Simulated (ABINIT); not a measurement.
**CsI (Pm-3m): G0W0 with ABINIT, start to end**

Aim: the G0W0 gap of CsI (Pm-3m) on LDA, step by step.

Calculated with ABINIT 10.8.3; LDA and many-body steps on it, plane waves.

Most raw output is cut from this account.

**1. Set-up**

The structure is cubic, space group Pm-3m (No. 221). The conventional cell has a = 4.567 Å, b = 4.567 Å, c = 4.567 Å, α = 90.00°, β = 90.00°, γ = 90.00°. Nearest to Cs lie 8 I at 3.95 Å. Nearest to I lie 8 Cs at 3.95 Å. Farther neighbours and most contacts between anions are not listed.

The cell and positions come from the Crystallography Open Database and are kept as given unless a step says otherwise. Spin-orbit coupling is left out unless a step names it.

**2. Ground state**

This step: ABINIT 10.8.3; DFT, LDA, plane waves, norm-conserving pseudopotentials.

The ground-state density comes first.

Input file run.abi:

```
acell 3*1.0 Angstrom
rprim 
  4.566700000000 0.000000000000 0.000000000000
  0.000000000000 4.566700000000 0.000000000000
  0.000000000000 0.000000000000 4.566700000000
ntypat 2
znucl 55 53
natom 2
typat 1 2
xred 
  0.000000000000 0.000000000000 0.000000000000
  0.500000000000 0.500000000000 0.500000000000
pp_dirpath "pseudos"
pseudos "Cs.upf, I.upf"
ecut 31
ngkpt 4 4 4
nshiftk 1
shiftk 0 0 0
kptopt 1
chksymbreak 0
nband 13
occopt 1
tolvrs 1e-10
nstep 60
prtwf 0
optforces 0
optstress 0
indata_prefix "in"
outdata_prefix "out"
tmpdata_prefix "tmp"
```

On the command line:

```sh
> OMP_NUM_THREADS=1 mpirun -n 4 abinit run.abi > log
```

Wall time 8.3 s (4 MPI ranks of Arm Neoverse V2, shared host); peak memory 0.32 GiB.

Numbers from this step:

```
total energy               : -995.0639 eV
gap                        : 3.524 eV
k of the valence top       : 0.5, 0.5, 0
k of the conduction bottom : 0, 0, 0
least direct gap           : 3.612 eV
```

The gap is indirect, with the least direct gap 0.09 eV higher.

**3. Bands along the symmetry lines**

The cheap functional maps the bands first; the places of the edges decide which points the dearer methods must see.

Input file run.abi:

```
acell 3*1.0 Angstrom
rprim 
  4.566700000000 0.000000000000 0.000000000000
  0.000000000000 4.566700000000 0.000000000000
  0.000000000000 0.000000000000 4.566700000000
ntypat 2
znucl 55 53
natom 2
typat 1 2
xred 
  0.000000000000 0.000000000000 0.000000000000
  0.500000000000 0.500000000000 0.500000000000
pp_dirpath "pseudos"
pseudos "Cs.upf, I.upf"
ecut 31
iscf -2
irdden 1
kptopt 0
nkpt 50
kpt 
  0.00000000 0.00000000 0.00000000
  0.00000000 0.06250000 0.00000000
  0.00000000 0.12500000 0.00000000
  0.00000000 0.18750000 0.00000000
  0.00000000 0.25000000 0.00000000
  0.00000000 0.31250000 0.00000000
  0.00000000 0.37500000 0.00000000
  0.00000000 0.43750000 0.00000000
  0.00000000 0.50000000 0.00000000
  0.06250000 0.50000000 0.00000000
  0.12500000 0.50000000 0.00000000
  0.18750000 0.50000000 0.00000000
  0.25000000 0.50000000 0.00000000
  0.31250000 0.50000000 0.00000000
  0.37500000 0.50000000 0.00000000
  0.43750000 0.50000000 0.00000000
  0.50000000 0.50000000 0.00000000
  0.43750000 0.43750000 0.00000000
  0.37500000 0.37500000 0.00000000
  0.31250000 0.31250000 0.00000000
  0.25000000 0.25000000 0.00000000
  0.18750000 0.18750000 0.00000000
  0.12500000 0.12500000 0.00000000
  0.06250000 0.06250000 0.00000000
  0.00000000 0.00000000 0.00000000
  0.06250000 0.06250000 0.06250000
  0.12500000 0.12500000 0.12500000
  0.18750000 0.18750000 0.18750000
  0.25000000 0.25000000 0.25000000
  0.31250000 0.31250000 0.31250000
  0.37500000 0.37500000 0.37500000
  0.43750000 0.43750000 0.43750000
  0.50000000 0.50000000 0.50000000
  0.43750000 0.50000000 0.43750000
  0.37500000 0.50000000 0.37500000
  0.31250000 0.50000000 0.31250000
  0.25000000 0.50000000 0.25000000
  0.18750000 0.50000000 0.18750000
  0.12500000 0.50000000 0.12500000
  0.06250000 0.50000000 0.06250000
  0.00000000 0.50000000 0.00000000
  0.50000000 0.50000000 0.50000000
  0.50000000 0.50000000 0.43750000
  0.50000000 0.50000000 0.37500000
  0.50000000 0.50000000 0.31250000
  0.50000000 0.50000000 0.25000000
  0.50000000 0.50000000 0.18750000
  0.50000000 0.50000000 0.12500000
  0.50000000 0.50000000 0.06250000
  0.50000000 0.50000000 0.00000000
istwfk *1
nband 15
nbdbuf 2
tolwfr 1e-08
nstep 40
prtwf 0
prtvol 0
indata_prefix "in"
outdata_prefix "out"
tmpdata_prefix "tmp"
```

Wall time 21 s (4 MPI ranks); peak memory 0.33 GiB.

This step gave:

| Quantity | Value |
| --- | --- |
| gap | 3.524 eV |
| k of the valence top | 0.5, 0.5, 0 |
| k of the conduction bottom | 0, 0, 0 |
| least direct gap | 3.612 eV |

The gap is 3.524 eV, as in the run before at this level.

Electronic bands along the path, in eV, zero at the top of the highest filled band; v1 is the highest filled band, c1 the lowest empty one:

```tsv
point	v4	v3	v2	v1	c1	c2	c3	c4
Γ	-7.03	-0.09	-0.09	-0.09	3.52	3.99	3.99	7.72
halfway	-7.00	-0.98	-0.17	-0.17	4.35	4.70	5.24	7.57
X	-6.97	-1.62	-0.25	-0.25	5.01	6.23	6.50	6.58
halfway	-6.95	-1.25	-0.60	-0.13	4.73	5.33	6.67	6.70
M	-6.92	-0.87	-0.87	0.00	4.00	4.73	5.99	5.99
halfway	-6.97	-0.99	-0.56	-0.15	4.80	4.99	5.89	6.65
Γ	-7.03	-0.09	-0.09	-0.09	3.52	3.99	3.99	7.72
halfway	-7.10	-0.75	-0.71	-0.71	5.79	5.79	5.93	6.12
R	-7.30	-1.34	-1.34	-1.34	6.96	6.96	6.96	7.75
halfway	-7.14	-1.16	-0.86	-0.49	5.29	5.67	5.77	7.22
X	-6.97	-1.62	-0.25	-0.25	5.01	6.23	6.50	6.58
jump to R	-7.30	-1.34	-1.34	-1.34	6.96	6.96	6.96	7.75
halfway	-7.12	-1.11	-1.11	-0.77	5.13	6.22	6.29	6.29
M	-6.92	-0.87	-0.87	0.00	4.00	4.73	5.99	5.99
```

**4. Empty states on the mesh, 2×2×2 mesh, 51 bands**

The sums over transitions need many empty states on a uniform mesh; this step solves for them.

Input file run.abi:

```
acell 3*1.0 Angstrom
rprim 
  4.566700000000 0.000000000000 0.000000000000
  0.000000000000 4.566700000000 0.000000000000
  0.000000000000 0.000000000000 4.566700000000
ntypat 2
znucl 55 53
natom 2
typat 1 2
xred 
  0.000000000000 0.000000000000 0.000000000000
  0.500000000000 0.500000000000 0.500000000000
pp_dirpath "pseudos"
pseudos "Cs.upf, I.upf"
ecut 31
ngkpt 2 2 2
nshiftk 1
shiftk 0 0 0
kptopt 1
chksymbreak 0
iscf -2
irdden 1
istwfk *1
nband 51
nbdbuf 4
tolwfr 1e-09
nstep 60
prtvol 0
indata_prefix "in"
outdata_prefix "out"
tmpdata_prefix "tmp"
```

Elapsed: 8.6 s, on 4 MPI ranks; peak memory 0.29 GiB; 34 s of CPU time.

Numbers from this step:

| Quantity | Value |
| --- | --- |
| gap | 3.524 eV |
| k of the valence top | 0.5, 0.5, 0 |
| k of the conduction bottom | 0, 0, 0 |
| least direct gap | 3.612 eV |
| k points computed | 4 |
| lowest point of the top converged band, above the valence top | 25.04 eV |

On this mesh the gap is 3.524 eV.

**5. Screening, 2×2×2 mesh, 47 bands, screening to 87.1 eV**

The RPA dielectric matrix is built and inverted for each q.

This step: RPA screening on LDA, plane waves, norm-conserving pseudopotentials.

Changes to run.abi since step 4:

```diff
@@ -20,10 +20,11 @@
 chksymbreak 0
-iscf -2
-irdden 1
 istwfk *1
-nband 51
-nbdbuf 4
-tolwfr 1e-09
-nstep 60
-prtvol 0
+occopt 1
+irdwfk 1
+optdriver 3
+nband 47
+ecuteps 3.2
+inclvkb 2
+awtr 1
+symchi 1
 indata_prefix "in"
```

Wall time 3.5 s (4 MPI ranks); peak memory 0.54 GiB.

This step gave:

```yaml
eps_infinity_with_local_fields_on_this_mesh_along_the_program_s_q_direction: 4.382
the_same_without_local_fields: 5.204
plasma_frequency: 15.22 eV
plane_waves_in_the_screening_matrix: 179
```

Local fields lower ε∞ by 16 %. On a Γ-centred mesh this coarse the value itself is usually too large, while a short band sum pulls it down.

**6. Self-energy, 2×2×2 mesh, 47 bands, screening to 87.1 eV**

The self-energy is evaluated for the states that the input lists, and the levels follow from it, in one-shot runs by the linearised quasiparticle equation.

This step: G0W0 on LDA, plane waves, norm-conserving pseudopotentials.

Changes to run.abi since step 5:

```diff
@@ -23,8 +23,17 @@
 irdwfk 1
-optdriver 3
+optdriver 4
 nband 47
+gwcalctyp 0
+ecutsigx 31
+symsigma 1
+nkptgw 2
+kptgw 
+  0.5000000000 0.5000000000 0.0000000000
+  0.0000000000 0.0000000000 0.0000000000
+bdgw 
+  6 10
+  6 11
 ecuteps 3.2
-inclvkb 2
-awtr 1
-symchi 1
+irdscr 1
+ppmodel 1
 indata_prefix "in"
```

Run time: 3.5 s. Hardware: 4 MPI ranks; peak memory 0.57 GiB.

Numbers from this step:

| Quantity | Value |
| --- | --- |
| G0W0 gap on the points computed | 5.259 eV |
| starting gap on the mesh | 3.524 eV |
| k of the valence top | 0.5, 0.5, 0 |
| k of the conduction bottom | 0, 0, 0 |
| Z at the valence top | 0.804 |
| Z at the conduction bottom | 0.837 |
| least direct G0W0 gap on the computed points | 5.353 eV |

The gap on the mesh goes from 3.52 eV to 5.26 eV, a correction of +1.74 eV.

Limits: finite bands, cutoff and mesh; no spin-orbit coupling; coarse k mesh. v1 is the top filled band, c1 the lowest empty one. Levels before and after the correction, in eV, zero at the valence-band top of each column:

```tsv
	conduction bottom	valence top
Kohn-Sham	3.52	0.00
G0W0	5.26	0.00
```

```tsv
	level	energy (eV)
Kohn-Sham	(0.5 0.5 0) v3-v2	-0.872
Kohn-Sham	(0.5 0.5 0) v1	0.000
Kohn-Sham	(0.5 0.5 0) c1	4.002
Kohn-Sham	(0.5 0.5 0) c2	4.733
Kohn-Sham	Γ v3-v1	-0.088
Kohn-Sham	Γ c1	3.524
Kohn-Sham	Γ c2-c3	3.988
G0W0	(0.5 0.5 0) v3-v2	-0.957
G0W0	(0.5 0.5 0) v1	0.000
G0W0	(0.5 0.5 0) c1	5.680
G0W0	(0.5 0.5 0) c2	6.542
G0W0	Γ v3-v1	-0.094
G0W0	Γ c1	5.259
G0W0	Γ c2-c3	5.661
```

**7. Where the time went**

Times are wall times on 4 MPI ranks of Arm Neoverse V2, shared host, good to a factor of about two.

```tsv
step	time	share	memory (GiB)
ground state	8.3 s	18 %	0.32
bands along the symmetry lines	21 s	47 %	0.33
empty states on the mesh	8.6 s	19 %	0.29
screening	3.5 s	8 %	0.54
self-energy	3.5 s	8 %	0.57
```

**8. Results**

| Property | Result |
| --- | --- |
| LDA gap | 3.52 eV, indirect |
| G0W0 gap on the mesh | 5.26 eV |
| GW settings | 2×2×2 mesh, 47 bands, screening to 87.1 eV, Godby-Needs plasmon pole |
| known limits | not at the basis limit; no spin-orbit coupling; coarse k mesh |

What this shows: G0W0 moves the gap on the mesh from 3.52 eV to 5.26 eV (+1.74 eV), with Z of 0.80 and 0.84 at the edges. Local fields lower the RPA ε∞ on this mesh from 5.20 to 4.38; a Γ-centred mesh this coarse tends to raise both, most where the direct gap is narrow, while a short band sum lowers them. Only 2 of the mesh's irreducible points were corrected, so a valley elsewhere could overtake. The dearest step here is «bands along the symmetry lines». Bands and cutoff are finite, so the gap is not at the basis limit. The miss can reach some tenths of an eV and take either sign; the mesh is an error of its own. In the G0W0 run levels were corrected at 2 k points alone, so a gap called «on the mesh» is the least over those, and an edge elsewhere would be missed. The 2×2×2 mesh is coarse for this cell, which bears on the long-range parts of exchange and screening. The many-body steps are scalar-relativistic: spin-orbit coupling is not in them.

[Paths, hosts, dates, memory and timing lines, banners, echoed tables and standing remarks are left out of the program output.]

[Logs are printed without paths, hosts, clocks, repeated set-up lines and the standing remarks that a program may print on its own settings, such as how far it seeks lower states.]

[Runs of the session that timed out or met a known fault of the program may be left out.]

[Hosts, paths, dates, database ids (printed as entryN), source tags and the programs' standing remarks are cut or masked in the printed files.]

[G0W0 gaps are taken among the corrected bands and points alone; a level outside them can change the order at an edge.]

[Where the unnamed code stands beside ABINIT at settings called matched, ABINIT's density can come from a denser mesh and the files from another edition; pairs whose starting gaps differed by over 0.03 eV were left out, so agreement reads better than it is.]
